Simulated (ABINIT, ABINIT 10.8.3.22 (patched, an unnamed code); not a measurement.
# LiF (Griceite): one start, several treatments of the self-energy

How much does the gap of LiF (Griceite) depend on the approximation to the self-energy?

Program: ABINIT 10.8.3.22 (patched build). Level of theory: LDA and many-body steps on it, plane waves. Results are calculated unless marked as measured.

### Step 1. Set-up

It takes space group Fm-3m (No. 225, cubic). The conventional cell has a = 4.028 Å, b = 4.028 Å, c = 4.028 Å, α = 90.00°, β = 90.00°, γ = 90.00°. Li has 6 F at 2.01 Å nearest. F has 6 Li at 2.01 Å nearest. Farther neighbours and most contacts between anions are not listed.

The cell and positions come from the Crystallography Open Database and are kept as given unless a step says otherwise.

### Step 2. Empty states on the mesh, 6×6×6 mesh, 57 bands

This step: ABINIT 10.8.3.22 (patched build); DFT, LDA, plane waves, norm-conserving pseudopotentials.

The sums over transitions need many empty states on a uniform mesh; this step solves for them.

run.abi

```
acell 3*1.0 Angstrom
rprim 
  0.000000000000 2.014000000000 2.014000000000
  2.014000000000 0.000000000000 2.014000000000
  2.014000000000 2.014000000000 -0.000000000000
ntypat 2
znucl 3 9
natom 2
typat 1 2
xred 
  0.000000000000 0.000000000000 0.000000000000
  0.500000000000 0.500000000000 0.500000000000
pp_dirpath "pseudos"
pseudos "Li.upf, F.upf"
ecut 36
ngkpt 6 6 6
nshiftk 1
shiftk 0 0 0
kptopt 1
chksymbreak 0
iscf -2
irdden 1
istwfk *1
nband 57
nbdbuf 4
tolwfr 1e-09
nstep 60
prtvol 0
indata_prefix "in"
outdata_prefix "out"
tmpdata_prefix "tmp"
```

Launch:

```console
$ abinit run.abi > log
```

Numbers of over 12 decimals in the logs are rounded to 6 here.

What it wrote:

```text
.Version 10.8.3.22 of ABINIT. v10.8.2 released Aug 2026.

 Symmetries : space group Fm -3 m (#225); Bravais cF (face-center cubic)
[... echo of the input left out ...]
== DATASET  1 ==================================================================
-   mpi_nproc: 1, omp_nthreads: -1 (-1 if OMP is not activated)

--- !DatasetInfo
iteration_state: {dtset: 1, }
dimensions: {natom: 2, nkpt: 16, mband: 57, nsppol: 1, nspinor: 1, nspden: 1, mpw: 1158, }
cutoff_energies: {ecut:  36.0, pawecutdg:  -1.0, }
[...]
3.49456    3.49456    3.53143    3.53143    3.53143    3.55308    3.59466    3.59466
   3.59466    3.62276    3.62276    3.62276    3.64098    3.64098    3.66344    3.75258
   3.75272
 prteigrs : prtvol=0 or 1, do not print more k-points.

== END DATASET(S) ==============================================================
================================================================================

 -outvars: echo values of variables after computation  --------
            nband          57
             nkpt          16
          spgroup         225
 [... the other variables as echoed above ...]

 Calculation completed.
```

Wall time 16 s (1 MPI rank of Arm Neoverse V1, shared host); peak memory 0.07 GiB.

This step gave:

* gap: 8.864 eV
* k of the valence top: 0, 0, 0
* k of the conduction bottom: 0, 0, 0
* least direct gap: 8.864 eV
* k points computed: 16
* lowest point of the top converged band, above the valence top: 100.4416 eV

On this mesh the gap is 8.864 eV.

The density comes from a self-consistent run that is not shown.

### Step 3. Screening, 6×6×6 mesh, 24 bands, screening to 141.5 eV

The RPA dielectric matrix is built and inverted for each q.

This step: RPA screening on LDA, plane waves, norm-conserving pseudopotentials.

run.abi: that of step 2 with these lines changed.

```diff
@@ -20,10 +20,11 @@
 chksymbreak 0
-iscf -2
-irdden 1
 istwfk *1
-nband 57
-nbdbuf 4
-tolwfr 1e-09
-nstep 60
-prtvol 0
+occopt 1
+irdwfk 1
+optdriver 3
+nband 24
+ecuteps 5.2
+inclvkb 2
+awtr 1
+symchi 1
 indata_prefix "in"
```

Launch:

```console
$ abinit run.abi > log
```

What it wrote:

```text
.Version 10.8.3.22 of ABINIT. v10.8.2 released Aug 2026.

 Symmetries : space group Fm -3 m (#225); Bravais cF (face-center cubic)
[... echo of the input left out ...]
== DATASET  1 ==================================================================
-   mpi_nproc: 1, omp_nthreads: -1 (-1 if OMP is not activated)

--- !DatasetInfo
iteration_state: {dtset: 1, }
dimensions: {natom: 2, nkpt: 16, mband: 24, nsppol: 1, nspinor: 1, nspden: 1, mpw: 1158, }
cutoff_energies: {ecut:  36.0, pawecutdg:  -1.0, }
electrons: {nelect:   1.00000000E+01, charge:   0.00000000E+00, occopt:   1.00000000E+00, tsmear:   1.00000000E-02, }

 SCREENING: Calculation of the susceptibility and dielectric matrices

 Based on a program developped by R.W. Godby, V. Olevano, G. Onida, and L. Reining.
 Incorporated in ABINIT by V. Olevano, G.-M. Rignanese, and M. Torrent.
.Using double precision arithmetic ; gwpc =  8

[... cell and pseudopotentials left out ...]
--------------------------------------------------------------------------------

 ==== K-mesh for the wavefunctions ====
 Number of points in the irreducible wedge :    16
[... list of points left out ...]
 Together with 48 symmetry operations and time-reversal symmetry
 yields   216 points in the full Brillouin Zone.

 ==== Q-mesh for the screening function ====
 Number of points in the irreducible wedge :    16
[... list of points left out ...]
 Together with 48 symmetry operations and time-reversal symmetry
 yields   216 points in the full Brillouin Zone.

 setmesh: FFT mesh size selected  =    20x   20x   20
          total number of points  =         8000

 vcoul_init : cutoff-mode = AUXILIARY_FUNCTION
 q-points for optical limit:   1
     1)      0.000010    0.000020    0.000030

- screening: taking advantage of time-reversal symmetry
- Maximum band index for partially occupied states nbvw = 5
- Remaining bands to be divided among processors   nbcw = 19
- Number of bands treated by each node ~19

 Number of electrons calculated from density =   10.0000; Expected =   10.0000
 average of density, n =  0.090697
 r_s =    1.3807
 omega_plasma =   29.0505 [eV]

 calculating chi0 at frequencies [eV] :
  1    0.000000E+00    0.000000E+00
  2    0.000000E+00    2.905047E+01

--------------------------------------------------------------------------------
  q-point number  1        q = ( 0.000000, 0.000000, 0.000000) [r.l.u.]
--------------------------------------------------------------------------------
[... chi0 elements left out ...]
 For q-point:  0.000010 0.000020 0.000030
  dielectric constant =   2.0220
  dielectric constant without local fields =   2.1142

  Average fulfillment of the sum rule on Im[epsilon] for q-point    1 :     35.98  [%]
[... wings left out ...]
  q-point number  2        q = ( 0.166667, 0.000000, 0.000000) [r.l.u.]
--------------------------------------------------------------------------------
[... chi0 elements left out ...]
  Average fulfillment of the sum rule on Im[epsilon] for q-point    2 :     63.66  [%]

 [... 14 further q-points ...]
```

Run time: 14 s. Hardware: 1 MPI rank; peak memory 0.11 GiB.

Numbers from this step:

* ε∞ with local fields, on this mesh, along the program's q direction: 2.022
* the same without local fields: 2.114
* plasma frequency: 29.05 eV
* plane waves in the screening matrix: 59

Local fields lower ε∞ by 4 %.

### Step 4. G0W0, Godby-Needs plasmon pole

The self-energy is evaluated for the states that the input lists, and the levels follow from it, in one-shot runs by the linearised quasiparticle equation.

This step: G0W0 on LDA, plane waves, norm-conserving pseudopotentials.

run.abi: that of step 3 with these lines changed.

```diff
@@ -23,8 +23,15 @@
 irdwfk 1
-optdriver 3
+optdriver 4
 nband 24
+gwcalctyp 0
+ecutsigx 36
+symsigma 1
+nkptgw 1
+kptgw 
+  0.0000000000 0.0000000000 0.0000000000
+bdgw 
+  3 9
 ecuteps 5.2
-inclvkb 2
-awtr 1
-symchi 1
+irdscr 1
+ppmodel 1
 indata_prefix "in"
```

Launch:

```console
$ abinit run.abi > log
```

What it wrote:

```text
.Version 10.8.3.22 of ABINIT. v10.8.2 released Aug 2026.

 Symmetries : space group Fm -3 m (#225); Bravais cF (face-center cubic)
[... echo of the input left out ...]
== DATASET  1 ==================================================================
-   mpi_nproc: 1, omp_nthreads: -1 (-1 if OMP is not activated)

--- !DatasetInfo
iteration_state: {dtset: 1, }
dimensions: {natom: 2, nkpt: 16, mband: 24, nsppol: 1, nspinor: 1, nspden: 1, mpw: 1158, }
cutoff_energies: {ecut:  36.0, pawecutdg:  -1.0, }
electrons: {nelect:   1.00000000E+01, charge:   0.00000000E+00, occopt:   1.00000000E+00, tsmear:   1.00000000E-02, }

 SIGMA: Calculation of the GW corrections

 Based on a program developped by R.W. Godby, V. Olevano, G. Onida, and L. Reining.
 Incorporated in ABINIT by V. Olevano, G.-M. Rignanese, and M. Torrent.
.Using double precision arithmetic ; gwpc =  8

[... cell and pseudopotentials left out ...]
--------------------------------------------------------------------------------

 ==== K-mesh for the wavefunctions ====
 Number of points in the irreducible wedge :    16
[... list of points left out ...]
 Together with 48 symmetry operations and time-reversal symmetry
 yields   216 points in the full Brillouin Zone.

 ==== Q-mesh for screening function ====
 Number of points in the irreducible wedge :    16
[... list of points left out ...]
 Together with 48 symmetry operations and time-reversal symmetry
 yields   216 points in the full Brillouin Zone.

 vcoul_init : cutoff-mode = AUXILIARY_FUNCTION
 q-points for optical limit:   1
     1)      0.000010    0.000020    0.000030
 setmesh: FFT mesh size selected  =    30x   30x   30
          total number of points  =        27000

 Number of electrons calculated from density =   10.0000; Expected =   10.0000
 average of density, n =  0.090697
 r_s =    1.3807
 omega_plasma =   29.0505 [eV]

 === KS Band Gaps ===
  >>>> For spin  1
   Minimum direct gap =   8.8641 [eV], located at k-point      :   0.0000  0.0000  0.0000
   Fundamental gap    =   8.8641 [eV], Top of valence bands at :   0.0000  0.0000  0.0000
                                       Bottom of conduction at :   0.0000  0.0000  0.0000
 SIGMA fundamental parameters:
 PLASMON POLE MODEL  1
 number of plane-waves for SigmaX                 1139
 number of plane-waves for SigmaC and W             59
 number of plane-waves for wavefunctions          1139
 number of bands                                    24
 number of independent spin polarizations            1
 number of spinorial components                      1
 number of k-points in IBZ                          16
 number of q-points in IBZ                          16
 number of symmetry operations                      48
 number of k-points in BZ                          216
 number of q-points in BZ                          216
 number of frequencies for dSigma/dE                 9
 frequency step for dSigma/dE [eV]                0.25
 number of omega for Sigma on real axis              0
 max omega for Sigma on real axis  [eV]           0.00
 zcut for avoiding poles [eV]                     0.10

 EPSILON^-1 parameters (SCR file):
 dimension of the eps^-1 matrix on file             59
 dimension of the eps^-1 matrix used                59
 number of plane-waves for wavefunctions          1139
 number of bands                                    24
 number of q-points in IBZ                          16
 number of frequencies                               2
 number of real frequencies                          1
 number of imag frequencies                          1

 matrix elements of self-energy operator (all in [eV])

 Perturbative Calculation

--- !SelfEnergy_ee
iteration_state: {dtset: 1, }
kpoint     : [   0.000,    0.000,    0.000, ]
spin       : 1
KS_gap     :    8.864
QP_gap     :   13.529
Delta_QP_KS:    4.665
data: !SigmaeeData |
     Band     E0 <VxcDFT>   SigX SigC(E0)      Z dSigC/dE  Sig(E)    E-E0       E
        3  -1.366 -22.703 -30.606   4.948   0.827  -0.209 -25.146  -2.443  -3.809
        4  -1.366 -22.703 -30.606   4.948   0.827  -0.209 -25.146  -2.443  -3.809
        5  -1.366 -22.703 -30.606   4.948   0.827  -0.209 -25.146  -2.443  -3.809
        6   7.499 -12.219  -6.791  -2.931   0.890  -0.124  -9.997   2.221   9.720
        7  22.133 -10.804  -3.125  -3.776   0.881  -0.135  -7.364   3.440  25.573
        8  22.133 -10.804  -3.125  -3.776   0.881  -0.135  -7.364   3.440  25.573
        9  22.133 -10.804  -3.125  -3.776   0.881  -0.135  -7.364   3.440  25.573

== END DATASET(S) ==============================================================
================================================================================

 -outvars: echo values of variables after computation  --------
           etotal      0.0000000000E+00
            nband          24
             nkpt          16
          spgroup         225
 [... the other variables as echoed above ...]

 Calculation completed.
```

Wall time 2.4 s (1 MPI rank); peak memory 0.13 GiB.

Numbers from this step:

```yaml
g0w0_gap_on_the_points_computed: 13.53 eV
starting_gap_on_the_mesh: 8.864 eV
k_of_the_valence_top: 0, 0, 0
k_of_the_conduction_bottom: 0, 0, 0
z_at_the_valence_top: 0.827
z_at_the_conduction_bottom: 0.89
least_direct_g0w0_gap_on_the_computed_points: 13.53 eV
```

The gap on the mesh goes from 8.86 eV to 13.53 eV, a correction of +4.66 eV.

### Step 5. G0W0, Hybertsen-Louie plasmon pole

run.abi: that of step 4 with these lines changed.

```diff
@@ -35,3 +35,3 @@
 irdscr 1
-ppmodel 1
+ppmodel 2
 indata_prefix "in"
```

Launch:

```console
$ abinit run.abi > log
```

What it wrote:

```text
.Version 10.8.3.22 of ABINIT. v10.8.2 released Aug 2026.

 Symmetries : space group Fm -3 m (#225); Bravais cF (face-center cubic)
[... echo of the input left out ...]
== DATASET  1 ==================================================================
-   mpi_nproc: 1, omp_nthreads: -1 (-1 if OMP is not activated)

--- !DatasetInfo
iteration_state: {dtset: 1, }
dimensions: {natom: 2, nkpt: 16, mband: 24, nsppol: 1, nspinor: 1, nspden: 1, mpw: 1158, }
cutoff_energies: {ecut:  36.0, pawecutdg:  -1.0, }
electrons: {nelect:   1.00000000E+01, charge:   0.00000000E+00, occopt:   1.00000000E+00, tsmear:   1.00000000E-02, }

 SIGMA: Calculation of the GW corrections

 Based on a program developped by R.W. Godby, V. Olevano, G. Onida, and L. Reining.
 Incorporated in ABINIT by V. Olevano, G.-M. Rignanese, and M. Torrent.
.Using double precision arithmetic ; gwpc =  8

[... cell and pseudopotentials left out ...]
--------------------------------------------------------------------------------

 ==== K-mesh for the wavefunctions ====
 Number of points in the irreducible wedge :    16
[... list of points left out ...]
 Together with 48 symmetry operations and time-reversal symmetry
 yields   216 points in the full Brillouin Zone.

 ==== Q-mesh for screening function ====
 Number of points in the irreducible wedge :    16
[... list of points left out ...]
 Together with 48 symmetry operations and time-reversal symmetry
 yields   216 points in the full Brillouin Zone.

 vcoul_init : cutoff-mode = AUXILIARY_FUNCTION
 q-points for optical limit:   1
     1)      0.000010    0.000020    0.000030
 setmesh: FFT mesh size selected  =    30x   30x   30
          total number of points  =        27000

 Number of electrons calculated from density =   10.0000; Expected =   10.0000
[...]
number of q-points in BZ                          216
 number of frequencies for dSigma/dE                 9
 frequency step for dSigma/dE [eV]                0.25
 number of omega for Sigma on real axis              0
 max omega for Sigma on real axis  [eV]           0.00
 zcut for avoiding poles [eV]                     0.10

 EPSILON^-1 parameters (SCR file):
 dimension of the eps^-1 matrix on file             59
 dimension of the eps^-1 matrix used                59
 number of plane-waves for wavefunctions          1139
 number of bands                                    24
 number of q-points in IBZ                          16
 number of frequencies                               2
 number of real frequencies                          1
 number of imag frequencies                          1

 matrix elements of self-energy operator (all in [eV])

 Perturbative Calculation

--- !SelfEnergy_ee
iteration_state: {dtset: 1, }
kpoint     : [   0.000,    0.000,    0.000, ]
spin       : 1
KS_gap     :    8.864
QP_gap     :   14.101
Delta_QP_KS:    5.237
data: !SigmaeeData |
     Band     E0 <VxcDFT>   SigX SigC(E0)      Z dSigC/dE  Sig(E)    E-E0       E
        3  -1.366 -22.703 -30.606   4.395   0.891  -0.123 -25.828  -3.125  -4.490
        4  -1.366 -22.703 -30.606   4.395   0.891  -0.123 -25.828  -3.125  -4.490
        5  -1.366 -22.703 -30.606   4.395   0.891  -0.123 -25.828  -3.125  -4.490
        6   7.499 -12.219  -6.791  -3.140   0.923  -0.083 -10.106   2.112   9.611
        7  22.133 -10.804  -3.125  -3.728   0.926  -0.080  -7.147   3.657  25.790
        8  22.133 -10.804  -3.125  -3.728   0.926  -0.080  -7.147   3.657  25.790
        9  22.133 -10.804  -3.125  -3.728   0.926  -0.080  -7.147   3.657  25.790

== END DATASET(S) ==============================================================
================================================================================

 -outvars: echo values of variables after computation  --------
           etotal      0.0000000000E+00
            nband          24
             nkpt          16
          spgroup         225
 [... the other variables as echoed above ...]

 Calculation completed.
```

Elapsed: 2.4 s, on 1 MPI rank; peak memory 0.13 GiB.

Numbers from this step:

```
G0W0 gap on the points computed              : 14.10 eV
starting gap on the mesh                     : 8.864 eV
k of the valence top                         : 0, 0, 0
k of the conduction bottom                   : 0, 0, 0
Z at the valence top                         : 0.891
Z at the conduction bottom                   : 0.923
least direct G0W0 gap on the computed points : 14.10 eV
```

Against G0W0 in ABINIT (6×6×6 mesh, 24 bands, screening to 141.5 eV, Godby-Needs plasmon pole), the gap moves by +0.572 eV.

### Step 6. G0W0, Engel-Farid plasmon pole

run.abi: that of step 5 with these lines changed.

```diff
@@ -35,3 +35,3 @@
 irdscr 1
-ppmodel 2
+ppmodel 4
 indata_prefix "in"
```

Launch:

```console
$ abinit run.abi > log
```

What it wrote:

```text
.Version 10.8.3.22 of ABINIT. v10.8.2 released Aug 2026.

 Symmetries : space group Fm -3 m (#225); Bravais cF (face-center cubic)
[... echo of the input left out ...]
== DATASET  1 ==================================================================
-   mpi_nproc: 1, omp_nthreads: -1 (-1 if OMP is not activated)

--- !DatasetInfo
iteration_state: {dtset: 1, }
dimensions: {natom: 2, nkpt: 16, mband: 24, nsppol: 1, nspinor: 1, nspden: 1, mpw: 1158, }
cutoff_energies: {ecut:  36.0, pawecutdg:  -1.0, }
[...]
7  22.133 -10.804  -3.125  -3.773   0.892  -0.122  -7.322   3.482  25.615
        8  22.133 -10.804  -3.125  -3.773   0.892  -0.122  -7.322   3.482  25.615
        9  22.133 -10.804  -3.125  -3.773   0.892  -0.122  -7.322   3.482  25.615

== END DATASET(S) ==============================================================
================================================================================

 -outvars: echo values of variables after computation  --------
           etotal      0.0000000000E+00
            nband          24
             nkpt          16
          spgroup         225
 [... the other variables as echoed above ...]

 Calculation completed.
```

The job ended after 2.1 s (1 MPI rank; peak memory 0.13 GiB).

This step gave:

```yaml
g0w0_gap_on_the_points_computed: 13.56 eV
starting_gap_on_the_mesh: 8.864 eV
k_of_the_valence_top: 0, 0, 0
k_of_the_conduction_bottom: 0, 0, 0
least_direct_g0w0_gap_on_the_computed_points: 13.56 eV
```

Against G0W0 in ABINIT (6×6×6 mesh, 24 bands, screening to 141.5 eV, Godby-Needs plasmon pole), the gap moves by +0.027 eV.

### Step 7. One-shot COHSEX

This step: one-shot COHSEX on LDA, plane waves, norm-conserving pseudopotentials.

run.abi: that of step 6 with these lines changed.

```diff
@@ -25,3 +25,3 @@
 nband 24
-gwcalctyp 0
+gwcalctyp 7
 ecutsigx 36
@@ -35,3 +35,2 @@
 irdscr 1
-ppmodel 4
 indata_prefix "in"
```

Launch:

```console
$ abinit run.abi > log
```

What it wrote:

```text
.Version 10.8.3.22 of ABINIT. v10.8.2 released Aug 2026.

 Symmetries : space group Fm -3 m (#225); Bravais cF (face-center cubic)
[... echo of the input left out ...]
== DATASET  1 ==================================================================
-   mpi_nproc: 1, omp_nthreads: -1 (-1 if OMP is not activated)

--- !DatasetInfo
iteration_state: {dtset: 1, }
dimensions: {natom: 2, nkpt: 16, mband: 24, nsppol: 1, nspinor: 1, nspden: 1, mpw: 1158, }
cutoff_energies: {ecut:  36.0, pawecutdg:  -1.0, }
[...]
7  22.133 -10.804  -3.125  -4.628   1.000   0.000  -7.753   3.051  25.184
        8  22.133 -10.804  -3.125  -4.628   1.000   0.000  -7.753   3.051  25.184
        9  22.133 -10.804  -3.125  -4.628   1.000   0.000  -7.753   3.051  25.184

== END DATASET(S) ==============================================================
================================================================================

 -outvars: echo values of variables after computation  --------
           etotal      0.0000000000E+00
            nband          24
             nkpt          16
          spgroup         225
 [... the other variables as echoed above ...]

 Calculation completed.
```

Run time: 1.8 s. Hardware: 1 MPI rank; peak memory 0.12 GiB.

Numbers from this step:

```yaml
quasiparticle_gap_on_the_points_computed: 15.26 eV
starting_gap_on_the_mesh: 8.864 eV
k_of_the_valence_top: 0, 0, 0
k_of_the_conduction_bottom: 0, 0, 0
least_direct_quasiparticle_gap_on_the_computed_points: 15.26 eV
```

Against G0W0 in ABINIT (6×6×6 mesh, 24 bands, screening to 141.5 eV, Godby-Needs plasmon pole), the gap moves by +1.727 eV.

(Continued in part 2 of 2.)

[Paths, hosts, dates, memory and timing lines, banners, echoed tables and standing remarks are left out of the program output.]

[Logs are printed without paths, hosts, clocks, repeated set-up lines and the standing remarks that a program may print on its own settings, such as how far it seeks lower states.]

[Runs of the session that timed out or met a known fault of the program may be left out.]

[Hosts, paths, dates, database ids (printed as entryN), source tags and the programs' standing remarks are cut or masked in the printed files.]

[G0W0 gaps are taken among the corrected bands and points alone; a level outside them can change the order at an edge.]

[Where the unnamed code stands beside ABINIT at settings called matched, ABINIT's density can come from a denser mesh and the files from another edition; pairs whose starting gaps differed by over 0.03 eV were left out, so agreement reads better than it is.]
